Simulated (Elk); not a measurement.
# Which kernel shows the exciton? All-electron spectra of RbCl (Pm-3m)

Wanted: ε₂ and ε(0) of RbCl (Pm-3m) at five levels, with cost.

Method: LDA with a scissors shift, linear response and BSE, all-electron APW+lo, in Elk 11.2.3 (patched build).

Report form: the programs' logs are mostly left out.

### 1. The starting structure

It takes space group Pm-3m (No. 221, cubic). The conventional cell has a = 3.936 Å, b = 3.936 Å, c = 3.936 Å, α = 90.00°, β = 90.00°, γ = 90.00°. Nearest to Rb lie 8 Cl at 3.41 Å. Cl has 8 Rb at 3.41 Å nearest. Farther neighbours and most contacts between anions are not listed.

The cell and positions are those that the Materials Project relaxed with its own functionals (PBE, PBE+U or r2SCAN), kept fixed. This is not the form that RbCl usually takes at ambient conditions.

### 2. Ground state

File elk.in:

```
tasks
  0

xctype
  3

rgkmax
  8.5

gmaxvr
  18.0

lmaxapw
  10

lmaxo
  8

nxlo
  2

lorbcnd
  .true.

autolinengy
  .true.

tshift
  .false.

ngridk
  6 6 6

swidth
  0.0005

maxscl
  80

sppath
  './'

avec
  7.4379062985 0.0000000000 0.0000000000
  0.0000000000 7.4379062985 0.0000000000
  0.0000000000 0.0000000000 7.4379062985

atoms
  2
  'Rb.in'
  1
  0.0000000000 0.0000000000 0.0000000000
  'Cl.in'
  1
  0.5000000000 0.5000000000 0.5000000000
```

Launch:

```sh
OMP_NUM_THREADS=4 elk > log
```

Run time: 7.8 s. Hardware: 4 threads of Arm Neoverse V2, shared host; peak memory 0.18 GiB.

Gap 4.53 eV, least direct gap 4.62 eV on this mesh.

### 3. TB09 potential

The TB09 potential is fitted to give wider gaps than a GGA at the cost of a density functional; the difference of the two least direct gaps sets the scissors shift.

elk.in, as its differences from that of step 2:

```diff
@@ -4,3 +4,3 @@
 xctype
-  3
+  100 208 12
 
@@ -18,9 +18,3 @@
 
-nxlo
-  2
-
 lorbcnd
-  .true.
-
-autolinengy
   .true.
@@ -37,3 +31,12 @@
 maxscl
-  80
+  35
+
+mixtype
+  3
+
+epspot
+  1.e-5
+
+epsengy
+  1.0
```

Launch:

```sh
OMP_NUM_THREADS=4 elk > log
```

Elapsed: 38 s, on 4 threads; peak memory 0.2 GiB.

Gap 7.52 eV, least direct gap 7.59 eV on this mesh. The potential's own target was not met, but the gap had settled. The shift taken is 2.966 eV.

### 4. Shifted mesh for spectra

Spectra converge faster on a mesh shifted off the symmetry points, so the states are solved again there.

elk.in, as its differences from that of step 3:

```diff
@@ -4,3 +4,3 @@
 xctype
-  100 208 12
+  3
 
@@ -18,3 +18,9 @@
 
+nxlo
+  2
+
 lorbcnd
+  .true.
+
+autolinengy
   .true.
@@ -25,3 +31,3 @@
 ngridk
-  6 6 6
+  4 4 4
 
@@ -31,12 +37,9 @@
 maxscl
-  35
+  80
 
-mixtype
-  3
+vkloff
+  0.05 0.15 0.25
 
-epspot
-  1.e-5
-
-epsengy
-  1.0
+nempty
+  10
```

Launch:

```sh
OMP_NUM_THREADS=4 elk > log
```

Wall time 19 s (4 threads); peak memory 0.22 GiB; 67 s of CPU time.

Gap 4.68 eV, least direct gap 4.77 eV on this mesh.

### 5. Independent particles

The simplest spectrum: a sum over transitions, no local fields.

elk.in, as its differences from that of step 4:

```diff
@@ -1,3 +1,4 @@
 tasks
-  0
+  120
+  121
 
@@ -33,8 +34,2 @@
 
-swidth
-  0.0005
-
-maxscl
-  80
-
 vkloff
@@ -44,2 +39,20 @@
   10
+
+swidth
+  0.00551
+
+scissor
+  0.10899
+
+gmaxrf
+  2.5
+
+wplot
+  331 100 0
+  0.0 0.6096
+
+optcomp
+  1 1
+  2 2
+  3 3
```

Launch:

```sh
OMP_NUM_THREADS=4 elk > log
```

Elapsed: 1.3 s, on 4 threads; peak memory 0.12 GiB; 4.1 s of CPU time.

ε(0) = 2.56, tallest peak 4.34 at 12.83 eV.

### 6. RPA with local fields

Local fields come in through the Hartree kernel.

elk.in, as its differences from that of step 5:

```diff
@@ -1,4 +1,3 @@
 tasks
-  120
-  121
+  320
 
@@ -47,3 +46,3 @@
 gmaxrf
-  2.5
+  1.5
 
@@ -57,2 +56,5 @@
   3 3
+
+fxctype
+  1
```

Launch:

```sh
OMP_NUM_THREADS=4 elk > log
```

Wall time 4.2 s (4 threads); peak memory 0.15 GiB.

ε(0) = 2.26, tallest peak 3.03 at 10.22 eV.

### 7. Bootstrap kernel

The bootstrap kernel is long-ranged and tied to the screening, and can bind an exciton.

elk.in, as its differences from that of step 6:

```diff
@@ -58,3 +58,3 @@
 fxctype
-  1
+  210
```

Launch:

```sh
OMP_NUM_THREADS=4 elk > log
```

The job ended after 4.5 s (4 threads; peak memory 0.15 GiB; 16 s of CPU time).

ε(0) = 2.68, tallest peak 6.25 at 9.37 eV.

### 8. Adiabatic LDA kernel

A local kernel lacks the 1/q² term that binds excitons in a solid.

elk.in, as its differences from that of step 7:

```diff
@@ -58,3 +58,3 @@
 fxctype
-  210
+  3
```

Launch:

```sh
OMP_NUM_THREADS=4 elk > log
```

It took 6.2 s on 4 threads; peak memory 0.15 GiB.

ε(0) = 2.38, tallest peak 3.44 at 12.98 eV.

### 9. Inverse dielectric matrix

The static inverse dielectric matrix screens the electron-hole attraction in the next steps.

elk.in, as its differences from that of step 8:

```diff
@@ -1,3 +1,3 @@
 tasks
-  320
+  180
 
@@ -46,3 +46,3 @@
 gmaxrf
-  1.5
+  2.5
 
@@ -56,5 +56,2 @@
   3 3
-
-fxctype
-  3
```

Launch:

```sh
OMP_NUM_THREADS=4 elk > log
```

It took 60 s on 4 threads; peak memory 0.15 GiB; 3.9 min of CPU time.

### 10. BSE

Light makes an electron and a hole together. The Bethe-Salpeter equation adds their screened attraction and their exchange, in a window of bands around the gap.

elk.in, as its differences from that of step 9:

```diff
@@ -1,3 +1,5 @@
 tasks
-  180
+  185
+  186
+  187
 
@@ -57,2 +59,8 @@
 
+nvbse
+  3
+
+ncbse
+  3
+
 sppath
```

Launch:

```sh
OMP_NUM_THREADS=4 elk > log
```

Wall time 40 s (4 threads); peak memory 0.16 GiB; 2.8 min of CPU time.

ε(0) = 1.90, tallest peak 4.48 at 8.62 eV; lowest state 6.586 eV.

The ε₂, BSE has structure finer than the step of the table below, so its rows give means over 0.5 eV, whole bins alone (the curve runs from 0 to 16.5 eV). Peaks (eV: height): 6.62: 4.25, 7.47: 3.83, 8.62: 4.48.

Broadening 0.15 eV; scissors 2.97 eV from TB09; shifted mesh; transition window only; mean of xx, yy and zz. Limits: finite bands, cutoff and mesh; coarse k mesh; exciton not shown settled in the k mesh. Table of ε₂, BSE by photon energy; means over each step:

```csv
photon energy (eV),"ε₂, BSE"
0.5,0.00215
1.0,0.00442
1.5,0.00694
2.0,0.00987
2.5,0.0135
3.0,0.0181
3.5,0.0244
4.0,0.0336
4.5,0.0483
5.0,0.0750
5.5,0.136
6.0,0.373
6.5,2.57
7.0,1.62
7.5,3.45
8.0,2.85
8.5,3.40
9.0,1.75
9.5,1.38
10.0,1.57
10.5,1.54
11.0,0.782
11.5,0.636
12.0,0.312
12.5,0.128
13.0,0.0496
13.5,0.0318
14.0,0.0234
14.5,0.0182
15.0,0.0147
15.5,0.0122
16.0,0.0102
```

### 11. BSE, triplet (no exchange term)

elk.in, as its differences from that of step 10:

```diff
@@ -65,2 +65,5 @@
 
+hxbse
+  .false.
+
 sppath
```

Launch:

```sh
OMP_NUM_THREADS=4 elk > log
```

It took 32 s on 4 threads; peak memory 0.16 GiB.

The lowest triplet lies at 6.506 eV; without spin-orbit coupling triplets are dark, so no spectrum is read.

### 12. BSE, no direct term

elk.in, as its differences from that of step 11:

```diff
@@ -65,3 +65,3 @@
 
-hxbse
+hdbse
   .false.
```

Launch:

```sh
OMP_NUM_THREADS=4 elk > log
```

Run time: 9.1 s. Hardware: 4 threads; peak memory 0.16 GiB.

ε(0) = 1.68, tallest peak 3.38 at 11.58 eV; lowest state 7.748 eV.

### 13. BSE, fewer transitions

elk.in, as its differences from that of step 12:

```diff
@@ -60,9 +60,6 @@
 nvbse
-  3
+  2
 
 ncbse
-  3
-
-hdbse
-  .false.
+  2
```

Launch:

```sh
OMP_NUM_THREADS=4 elk > log
```

Run time: 27 s. Hardware: 4 threads; peak memory 0.15 GiB.

ε(0) = 1.61, tallest peak 3.37 at 7.57 eV; lowest state 6.648 eV.

### 14. BSE, beyond Tamm-Dancoff

elk.in, as its differences from that of step 13:

```diff
@@ -60,6 +60,9 @@
 nvbse
-  2
+  3
 
 ncbse
-  2
+  3
+
+bsefull
+  .true.
```

Launch:

```sh
OMP_NUM_THREADS=4 elk > log
```

Wall time 70 s (4 threads); peak memory 0.19 GiB; 4.5 min of CPU time.

ε(0) = 1.90, tallest peak 4.49 at 8.62 eV; lowest state 6.585 eV.

### 15. BSE, more valence bands than there are

elk.in, as its differences from that of step 14:

```diff
@@ -60,3 +60,3 @@
 nvbse
-  3
+  200
 
@@ -64,5 +64,2 @@
   3
-
-bsefull
-  .true.
```

Launch:

```sh
OMP_NUM_THREADS=4 elk > log
```

Elapsed: 0.33 s, on 4 threads; peak memory 0.11 GiB.

The run stopped with an error after 0.33 s.

The program's words: Error(genidxbse): not enough valence states, reduce nvbse

The fault put into this input: more valence bands than there are.

### 16. The spectra together

All on the shifted 4×4×4 mesh, broadened by 0.15 eV. Times are wall times on 4 threads of Arm Neoverse V2, shared host, good to a factor of about two. BSE times leave out the screening step.

```csv
level,ε(0),tallest peak (eV),height,lowest state (eV),binding (eV),time
independent particles,2.56,12.83,4.34,-,-,1.3 s
RPA with local fields,2.26,10.22,3.03,-,-,4.2 s
bootstrap kernel,2.68,9.37,6.25,-,-,4.5 s
adiabatic LDA kernel,2.38,12.98,3.44,-,-,6.2 s
BSE,1.90,8.62,4.48,6.586,1.154,40 s
"BSE, triplet (no exchange term)",-,-,-,6.506,1.234,32 s
"BSE, no direct term",1.68,11.58,3.38,7.748,-0.008,9.1 s
"BSE, fewer transitions",1.61,7.57,3.37,6.648,1.091,27 s
"BSE, beyond Tamm-Dancoff",1.90,8.62,4.49,6.585,1.154,70 s
```

### 17. Outcome

| Quantity | Value |
| --- | --- |
| LDA gap | 4.53 eV |
| TB09 gap | 7.52 eV (loop not fully converged; the shift rests on it) |
| lowest exciton, BSE | 6.59 eV (not settled in the k mesh) |
| kernel nearest to BSE | bootstrap kernel |

Judged by the weight under ε₂ up to 1 eV above the direct gap, bootstrap kernel comes nearest to BSE (35 % of it); the others hold 12 % (independent particles), 11 % (adiabatic LDA kernel) and 10 % (RPA with local fields). BSE puts the lowest exciton at 6.59 eV, 1.15 eV under the least direct gap on this mesh; one mesh cell's Coulomb term is 1.15 eV, so the binding is not shown settled. Local fields lower ε(0) from 2.56 to 2.26. BSE gives 1.90 from its narrow window of bands, against 1.68 without the direct term. No kernel puts its tallest peak under the direct gap; smaller peaks under it are not judged by this test. The variant «triplet (no exchange term)» moves the lowest state by −0.080 eV. The variant «no direct term» moves the lowest state by +1.162 eV. The variant «fewer transitions» moves the lowest state by +0.063 eV. The variant «beyond Tamm-Dancoff» moves the lowest state by under 1 meV. The mesh is coarse, so peak shapes are jagged and only trends between levels carry over. The shifted mesh breaks the symmetry, so axes that should agree can differ.

[Paths, hosts, dates, memory and timing lines, banners, echoed tables and standing remarks are left out of the program output.]

[Logs are printed without paths, hosts, clocks, repeated set-up lines and the standing remarks that a program may print on its own settings, such as how far it seeks lower states.]

[Runs of the session that timed out or met a known fault of the program may be left out.]

[Hosts, paths, dates, database ids (printed as entryN), source tags and the programs' standing remarks are cut or masked in the printed files.]
